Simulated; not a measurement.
**Sharvin conductance of Nb3B4 (Immm)**

Aim: how many channels does Nb3B4 (Immm) offer at the Fermi level along one axis?

Program: an electronic-structure code. Level of theory: plane-wave DFT, PBE, PAW files; ballistic transport by layer matching (Landauer), zero bias. Results are calculated unless marked as measured.

## 1. Set-up

Symmetry: Immm, No. 71, orthorhombic system. The conventional cell has a = 3.155 Å, b = 3.317 Å, c = 14.155 Å, α = 90.00°, β = 90.00°, γ = 90.00°. Nearest to Nb lie 7 B at 2.38 to 2.59 Å. Nearest to Nb lie 12 B at 2.46 to 2.50 Å. Nearest to B lie 3 B at 1.82 to 1.85 Å and 6 Nb at 2.38 to 2.46 Å. B has 2 B at 1.85 Å and 7 Nb at 2.41 to 2.59 Å nearest. Farther neighbours are not listed.

## 2. The bulk crystal

A single point of the primitive cell comes first: the pressure and the density of states show where the cell and the Fermi level stand.

The input, input.yaml:

```yaml
crystal:
  lattice:
    - [-1.5776228466, 1.6583857051, 7.077574302]
    - [1.5776228466, -1.6583857051, 7.077574302]
    - [1.5776228466, 1.6583857051, -7.077574302]
  atoms:
    - { symbol: Nb, position: [0.18476361, 0.68476361, 0.5] }
    - { symbol: Nb, position: [0.81523639, 0.31523639, 0.5] }
    - { symbol: Nb, position: [0.0, 0.0, 0.0] }
    - { symbol: B, position: [0.4355742, 0.4355742, 0.0] }
    - { symbol: B, position: [0.5644258, 0.5644258, 0.0] }
    - { symbol: B, position: [0.36765728, 0.86765728, 0.5] }
    - { symbol: B, position: [0.63234272, 0.13234272, 0.5] }
hamiltonian:
  xc: pbe
scf:
  occupations: { method: methfessel_paxton, width: 0.05 }
kpoints:
  mp_grid: { grid: [18, 18, 18] }
output:
  dos: { projected: false, e_range: [-8, 6], de: 0.05 }
  forces: true
  stress: true
```

Run with:

```bash
$ dft run input.yaml --threads 2 --pin off --max-ram 4096MiB --backend cpu --events-out ev --progress --plain --runs-dir out
```

Numbers of over 12 decimals in the logs are rounded to 6 here.

The program printed:

```text
basis.fft_grid_basis auto: the FFT boxes are laid along the combinations [[1, 0, 1], [0, 1, 1], [0, 0, 1]] of the cell's own vectors, 3.317, 3.155 and 7.438 Å long. The dense box has 24×24×50 points. Along the cell's own vectors, as sized, it would have 50×50×50, 4.34 times as many. Of the 8 symmetry operations that the crystal satisfies within crystal.symmetry.tolerance (time reversal apart; of a slab, those that ke [...]
Engine: dft, aarch64-unknown-linux-gnu
Pseudopotentials: kind: paw
Pseudopotential: Nb, paw, valence charge 13, recommended cutoff 420 eV (normal), Nb.paw
Pseudopotential: B, paw, valence charge 3, recommended cutoff 420 eV (normal), B.paw
Functional definition: PBE
  parameter kappa = 0.804
  parameter beta = 0.066725
  exchange = pbe_x(kappa = kappa, mu = beta*pi^2/3)
  correlation = pbe_c(beta = beta)
Crystal: 7 atoms, lattice volume = 74.068 Å³
Basis set: ecut = 420 eV, 1471 PW (Γ), FFT grids on a1+a3, a2+a3, a3, exchange–correlation on 48×48×100 points (8 copies of the dense FFT grid, shifted against one another)
Bands: 33, of which v1, the nominal top of the filled ones, is band 26 counted from 1 (25 counted from 0)
Symmetry: 8 space group operations
Space group: Immm (ITA 71), of the structure as read, at distance tolerance 4.2e-5 Å
k-points: 865 of 5832
Non-local potential: Nb, projectors of the file, l = 0: 3, l = 1: 2, l = 2: 2, l = 3: 1
Non-local potential: B, projectors of the file, l = 0: 2, l = 1: 2, l = 2: 1
PAW form: soft (Blöchl's): semilocal exchange-correlation on the pseudo side does not see the compensation charge
PAW one-centre angular grid: Nb, 590 points (default); XC on 64 Gauss nodes
PAW one-centre angular grid: B, 110 points (default); XC on 64 Gauss nodes
Initial density: superposition of atomic densities (neutral atoms: chi_scale 0, normalization atom), corrected by the library's trained network
Initial wavefunctions: pseudopotential atomic-orbital guess
Functional: x = pbe(κ = 0.804, μ = 0.219515), c = pbe(β = 0.066725)
SCF iter   1: F=—  HF=-14286.077831 eV  |F-HF|=—  |Δ(HF+E_count)|=         —  Δρ=2.88e-3  dr2=4.63e-3  ethr=1.77e-3  ⟨swp⟩=5.9  Hψ=120295  notcnv=0  defer=35
preconditioner: auto → Kerker (q_TF=auto, 2.564 Å⁻¹)  [metal: Δε(μ)=0.003 eV  Ē_g=7.221 eV  σ=0.050 eV  W_gap=0.05  n_scr=20 (ndim 8)  ℏωp=22.4 eV  f_vac=0.000  D(μ)=2.30/eV (n_scr^D=16)]
SCF iter   2: F=—  HF=-14286.076589 eV  |F-HF|=—  |Δ(HF+E_count)|=   1.24e-3  S|Δr|=    0.00e0  Δρ=1.61e-3  dr2=1.49e-3  ethr=9.08e-6  ⟨swp⟩=1.1  Hψ=35917  notcnv=0  defer=67
SCF iter   3: F=—  HF=-14286.076330 eV  |F-HF|=—  |Δ(HF+E_count)|=   2.58e-4  S|Δr|=    0.00e0  Δρ=2.03e-4  dr2=3.60e-5  ethr=2.92e-6  ⟨swp⟩=2.2  Hψ=39621  notcnv=0  defer=67
SCF iter   4: F=—  HF=-14286.076320 eV  |F-HF|=—  |Δ(HF+E_count)|=   1.05e-5  S|Δr|=    0.00e0  Δρ=4.03e-5  dr2=1.32e-6  ethr=7.06e-8  ⟨swp⟩=2.1  Hψ=38019  notcnv=0  defer=67
SCF iter   5: F=-14286.076320 eV  HF=-14286.076320 eV  |F-HF|=2.67e-8  |Δ(HF+E_count)|=   1.37e-7  S|Δr|=    0.00e0  Δρ=1.00e-5  dr2=7.19e-8  ethr=1.96e-10  ⟨swp⟩=7.8  Hψ=115886  notcnv=0
SCF 1 converged in 5 iterations: F = -14286.076320 eV  dr2 = 7.19e-8
  greatest PAW one-centre occupation: 0.998 electrons in one spin orbital (limit 2), on the Nb atom at site 1 (counted from 0), in its partial waves of l = 0
SCF converged after 5 iterations
Stability not checked: this state was not tested for a lower state beside it, because cold or Methfessel-Paxton smearing, or corrected tetrahedra, fill the levels in a way that the test cannot read (fill_not_monotonic; see scf.lower_state_search)
Free energy (F): -14286.076320 eV
Harris-Foulkes:  -14286.076320 eV  (|F-HF|=2.67e-8)
Internal energy: -14286.076140 eV  (E = F + TS)
E sigma→0 (E₀):  -14286.076275 eV
Entropy (-TS):   -0.000180 eV (-0.026 meV/atom)
Fermi energy:    17.897807 eV
--- Per-component energies (eV) ---
  E_band       = -116.346360
  E_kinetic    = 1383.415508
  E_local      = -2127.469466  (includes V_loc(G=0)·N_el)
  E_nonlocal   = 398.860295
  E_hartree    = 679.183157
  E_xc         = -660.080480
  E_vxc        = -798.201070  (∫ρ·V_xc dr)
  E_paw        = -9533.153189  (= ΣΔE_a)
  E_vpaw       = -331.318834  (= ΣTr[D̂ρ^β])
  E_aug_tail   = 0.000013  (compensation charges beyond the density's cutoff)
  E_ewald      = -4426.831978
  E_smearing   = -0.000180  (= −TS)
  E_closure    = 0.000000  (closes the sum)
  Σ components = -14286.076320   (vs F -14286.076320, Δ=0.00e0)
--- Forces (eV/Å), atoms counted from 1 ---
  atom   1  Nb     0.00000000     0.00000000     0.05393513
  atom   2  Nb     0.00000000    -0.00000000    -0.05393513
  atom   3  Nb    -0.00000000     0.00000000     0.00000000
  atom   4  B      0.00000000     0.00000000     0.05800197
  atom   5  B      0.00000000    -0.00000000    -0.05800197
  atom   6  B      0.00000000     0.00000000     0.02664363
  atom   7  B     -0.00000000    -0.00000000    -0.02664363
  max |Σ_I F_I| component: 1.77e-30 eV/Å
--- Stress (GPa, compression-positive) ---
       -1.722238       0.000000       0.000000
        0.000000      -1.728825       0.000000
        0.000000       0.000000      -1.891723
  P = ⅓ Tr σ = -1.7809 GPa (-17.809 kbar)
--- Band table (eV; the first three rows and the last of 865) ---
  k-point 0: bands = [... 22 lower, 15.0785, 15.6631, 18.1600, 18.4751, 18.7053, 19.1940, 19.8656, 20.4329, ... 3 higher]
  k-point 1: bands = [... 22 lower, 15.1113, 15.9207, 17.9056, 18.2783, 18.5487, 19.0476, 19.7887, 20.1087, ... 3 higher]
  k-point 2: bands = [... 22 lower, 15.2738, 15.9910, 17.2102, 18.2096, 18.4691, 18.8242, 19.6491, 19.7362, ... 3 higher]
  k-point 864: bands = [... 22 lower, 14.5548, 16.3646, 18.5173, 18.7693, 18.7785, 18.8376, 18.9260, 20.1755, ... 3 higher]
```

Run time: 2.1 min. Hardware: 2 threads of Arm Neoverse N1, shared host; peak memory 1.5 GiB; 3.6 min of CPU time.

In the SCF lines HF is the Harris–Foulkes energy and dr2 the Hartree energy of the density residual, in eV; the loop may stop once dr2 is under the threshold and the program's other checks hold. Hψ counts applications of the Hamiltonian.

This step gave:

- free energy: -14286.0763 eV
- Fermi energy: 17.90 eV
- pressure: -1.781 GPa

The density of states has structure finer than the step of the table below, so its rows give means over 0.5 eV, whole bins alone (the curve runs from -8 to 1.95 eV). Peaks (eV: height): -7.70: 2.57, -5.10: 4.53, -4.00: 5.27, -3.55: 9.38, -2.05: 4.89.

Cut short of the highest computed levels, where the bands run out. Density of states against energy, zero at the Fermi level; means over each step:

```
energy (eV)  density of states (states/eV a cell)
       -7.5                                  1.50
       -7.0                                  1.04
       -6.5                                  1.46
       -6.0                                  1.73
       -5.5                                  2.75
       -5.0                                  3.55
       -4.5                                  3.44
       -4.0                                  4.71
       -3.5                                  6.38
       -3.0                                  3.64
       -2.5                                  2.77
       -2.0                                  3.99
       -1.5                                  2.51
       -1.0                                  1.05
       -0.5                                  1.46
        0.0                                  2.19
        0.5                                  2.57
        1.0                                  2.97
        1.5                                  3.30
```

The pressure of -1.8 GPa shows that this functional would shrink the cell, by an amount that the stiffness sets; the lattice is kept as given.

## 3. Current along the normal of (001)

The cell is set up so that its first two vectors span the (001) plane. A perfect crystal passes every channel, so the count of right-moving states at the Fermi level is the result. The mesh across the current, 24×22, is finer than the density's, because channels open and close sharply across the zone. Energies from -0.27 to 0.27 eV in steps of 0.036 eV cover the slope of the Fermi function at 300 K, so the program can form a conductance.

System of this step: Nb3B4. The structure is orthorhombic, space group Immm (No. 71). The conventional cell has a = 3.155 Å, b = 3.317 Å, c = 14.155 Å, α = 90.00°, β = 90.00°, γ = 90.00°. Nearest to Nb lie 12 B at 2.46 to 2.50 Å. B has 3 B at 1.82 to 1.85 Å and 6 Nb at 2.38 to 2.46 Å nearest. B has 2 B at 1.85 Å and 7 Nb at 2.41 to 2.59 Å nearest. Nearest to Nb lie 7 B at 2.38 to 2.59 Å. built on the (0 0 1) plane. Farther neighbours are not listed.

The input, input.yaml:

```yaml
crystal:
  lattice:
    - [3.1552456932, 0.0, 0.0]
    - [0.0, 3.3167714102, 0.0]
    - [1.5776228466, 1.6583857051, 7.077574302]
  atoms:
    - { symbol: Nb, position: [0.0, 0.0, 0.0] }
    - { symbol: B, position: [0.4355742, 0.4355742, 0.1288516] }
    - { symbol: B, position: [0.86765728, 0.36765728, 0.26468544] }
    - { symbol: Nb, position: [0.31523639, 0.81523639, 0.36952722] }
    - { symbol: Nb, position: [0.68476361, 0.18476361, 0.63047278] }
    - { symbol: B, position: [0.13234272, 0.63234272, 0.73531456] }
    - { symbol: B, position: [0.5644258, 0.5644258, 0.8711484] }
hamiltonian:
  xc: pbe
scf:
  occupations: { method: methfessel_paxton, width: 0.05 }
kpoints:
  mp_grid: { grid: [13, 12, 6] }
output:
  transmission:
    leads: [[0, 0]]
    kmesh: [24, 22]
    e_range: [-0.27, 0.27]
    de: 0.036
```

The program printed:

```text
Warning: crystal.symmetry: narrowed to the stabiliser of the k-point mesh — unitary ops 8 → 2; excluded 6 operations that carry a point of the 13×12×6 mesh (shift [0, 0, 0]) off the mesh (the run samples exactly the mesh kpoints.mp_grid names, as under crystal.symmetry.detect: false, and its converged state has the mesh's symmetry, not the crystal's; ε∞, the Born charges and the force constants of a linear response (`dielectric:` by the response, `phonons.method: dfpt`) are averaged over those of the crystal's operations that the state keeps within a tolerance, where `mesh_tensors`, `unaveraged_element` or `gamma_mean_max_change_ev_ang2` stands beside them; [rest of the remark cut]
[...]
Crystal: 7 atoms, lattice volume = 74.068 Å³
Basis set: ecut = 420 eV, 1471 PW (Γ)
Bands: 33, of which v1, the nominal top of the filled ones, is band 26 counted from 1 (25 counted from 0)
Symmetry: 2 space group operations
k-points: 470 of 936
[...]
SCF iter   1: F=—  HF=-14286.076992 eV  |F-HF|=—  |Δ(HF+E_count)|=         —  Δρ=2.80e-3  dr2=4.43e-3  ethr=1.77e-3  ⟨swp⟩=5.9  Hψ=65481  notcnv=0  defer=21
[...]
SCF iter   5: F=-14286.075549 eV  HF=-14286.075549 eV  |F-HF|=4.64e-8  |Δ(HF+E_count)|=   1.47e-7  S|Δr|=    0.00e0  Δρ=9.79e-6  dr2=9.00e-8  ethr=1.96e-10  ⟨swp⟩=5.3  Hψ=52515  notcnv=0
SCF 1 converged in 5 iterations: F = -14286.075549 eV  dr2 = 9.00e-8
[...]
transmission: 324 of 3192 steps passed
transmission: 648 of 3192 steps passed
[...]
transmission: 3192 of 3192 steps passed
SCF converged after 5 iterations
[...]
Free energy (F): -14286.075549 eV
[...]
Internal energy: -14286.075574 eV  (E = F + TS)
E sigma→0 (E₀):  -14286.075555 eV
Entropy (-TS):   0.000024 eV (0.003 meV/atom)
Fermi energy:    17.911338 eV
Step filling:    the computed levels leave a gap of 0.0036 eV = 0.1 smearing widths at the electron count; against every level under it full and every level over it empty, smearing changes F+E_penalty+E_count by +0.013 meV and its σ→0 estimate by +7.26e-3 meV
[...]
--- Band table (eV; the first three rows and the last of 470) ---
  k-point 0: bands = [... 22 lower, 15.0775, 15.6636, 18.1607, 18.4746, 18.7073, 19.1929, 19.8668, 20.4347, ... 3 higher]
  k-point 1: bands = [... 22 lower, 14.8702, 15.8527, 18.3011, 18.5106, 18.6507, 19.1234, 19.5174, 20.4730, ... 3 higher]
  k-point 2: bands = [... 22 lower, 14.5743, 16.1988, 18.5579, 18.6146, 18.6585, 18.9593, 19.0315, 20.3478, ... 3 higher]
  k-point 469: bands = [... 22 lower, 14.9881, 15.6316, 16.6522, 17.3376, 18.2874, 19.1861, 19.7769, 20.0187, ... 3 higher]
--- Transmission ---
  basis      : 93 plane waves across, 12 finite elements along
  points     : 266, standing for a mesh of 24 x 22
  filling    : by the input's occupations and mesh, since the crystals that have channels conduct as metals do. If one of these is a semiconductor, that mesh has misplaced its level
  energies   : 16 from -0.270000 to 0.270000 eV about the Fermi level, 0.036000 eV apart; the leads are filled to 0.000000 eV, and channels, transmission and decay are at 0.018000 eV
  crystal 0  : Nb3B4, at the sites [0, 0], period 7.0776 Å: whole cells are its period
    offset         : up to 0.0000 Å between an atom of the period and one for which it stands
    filled         : 12.9 meV over the level at which it is neutral
    channels       : 8.068182e-1 a spin
    conductance    : 6.1862e14 S/m² at 300 K; may be off by some 0.0 % by where its bands' edges are placed, 8.7 % from the k-mesh, 0.8 % from the distance to neutral
    slowest decay  : 0.0015 /Å at (0.2500, 0.0000)
```

Elapsed: 23 min, on 2 threads; peak memory 0.93 GiB; 26 min of CPU time.

Numbers from this step:

- free energy: -14286.0755 eV
- Fermi energy: 17.91 eV
- cell area: 10.47 Å²
- ballistic conductance of the lead: 6.19e14 S/m²
- estimated errors of the lead's conductance: 0, 8.7, 0.8 % (band edges, k-mesh, distance from neutral)
- lead conductance per cell: 0.8356 G₀

Per spin. Table of open channels, zone mean, lead by energy, zero at the Fermi level:

| energy (eV) | open channels, zone mean, lead |
| --- | --- |
| -0.270 | 0.830 |
| -0.234 | 0.822 |
| -0.198 | 0.826 |
| -0.162 | 0.814 |
| -0.126 | 0.795 |
| -0.090 | 0.848 |
| -0.054 | 0.799 |
| -0.018 | 0.826 |
| 0.018 | 0.807 |
| 0.054 | 0.852 |
| 0.090 | 0.951 |
| 0.126 | 0.905 |
| 0.162 | 0.939 |
| 0.198 | 0.951 |
| 0.234 | 1.01 |
| 0.270 | 1.00 |

Open channels over k1 and k2. At -0.0180 eV from the Fermi level (the log's summary may quote the solved energy on the other side of it).

Values, 12 rows by 16 columns, each cell a mean:
```
0.00 0.00 0.00 0.00 0.00 0.67 0.85 1.21 0.52 0.88 1.00 0.33 0.00 0.00 0.00 0.00
0.00 0.00 0.12 0.36 0.91 0.97 0.06 0.79 1.61 0.39 0.39 0.94 0.73 0.36 0.00 0.00
0.09 0.27 0.88 1.00 1.00 1.18 1.36 1.18 1.79 1.00 1.52 1.09 1.00 1.00 0.64 0.27
1.06 1.00 1.00 1.00 1.36 1.91 1.85 1.42 1.42 1.48 2.00 1.82 1.12 1.00 1.00 1.00
0.12 0.79 1.03 1.45 1.91 1.48 1.42 0.52 0.67 0.48 1.70 1.70 1.82 1.27 1.00 0.58
0.00 0.67 1.70 2.00 1.00 0.70 1.18 0.52 0.00 1.03 0.85 0.85 1.33 2.00 1.36 0.33
0.00 0.67 1.18 1.85 1.45 0.79 1.15 0.48 0.15 0.52 1.12 1.12 1.64 1.70 1.00 0.33
0.79 0.97 1.00 1.06 1.76 1.94 1.76 0.73 1.12 1.00 1.97 1.97 1.45 1.03 1.00 0.94
0.48 0.73 1.00 1.00 1.06 1.55 1.73 1.79 1.91 1.48 1.91 1.36 1.00 1.00 0.91 0.73
0.00 0.00 0.45 0.82 1.00 1.00 0.45 0.52 1.55 0.39 0.70 1.00 0.94 0.82 0.18 0.00
0.00 0.00 0.00 0.00 0.36 0.79 0.45 1.00 0.97 0.55 0.76 0.58 0.24 0.00 0.00 0.00
0.00 0.00 0.00 0.00 0.00 0.30 1.18 0.76 0.30 0.61 1.18 0.15 0.00 0.00 0.00 0.00
```
Columns: k1 (b1) from -0.5 to 0.458; rows upwards: k2 (b2) from -0.5 to 0.455.

K parallel (0, 0); listed up to 1.5 Å⁻¹. Im kz of the slowest decaying states against energy, zero at the Fermi level:

```csv
energy (eV),decay 1 (Å⁻¹),decay 2 (Å⁻¹),decay 3 (Å⁻¹),decay 4 (Å⁻¹)
-0.270,0.265,0.276,0.359,0.507
-0.234,0.257,0.275,0.360,0.502
-0.198,0.248,0.274,0.361,0.497
-0.162,0.239,0.273,0.362,0.492
-0.126,0.229,0.272,0.363,0.487
-0.090,0.218,0.271,0.364,0.481
-0.054,0.207,0.269,0.364,0.475
-0.018,0.195,0.268,0.365,0.470
0.018,0.182,0.266,0.366,0.464
0.054,0.168,0.264,0.367,0.457
0.090,0.152,0.263,0.368,0.451
0.126,0.134,0.261,0.368,0.444
0.162,0.114,0.258,0.369,0.437
0.198,0.0874,0.256,0.369,0.429
0.234,0.0478,0.254,0.370,0.421
0.270,0.251,0.371,0.407,0.413
```

The program's largest error estimate for it is 8.7 %, from the k-mesh.

By hand: G/A = G0 N/A = 7.748×10⁻⁵ S × 0.8356 / 10.47×10⁻²⁰ m² = 0.619×10¹⁵ S/m², with N the thermal mean of the channels per spin.

[end of part 1 of 2]

[Logs are printed without paths, hosts, clocks, repeated set-up lines and the standing remarks that a program may print on its own settings, such as how far it seeks lower states.]

[Hosts, paths, dates, database ids (printed as entryN), source tags and the programs' standing remarks are cut or masked in the printed files.]
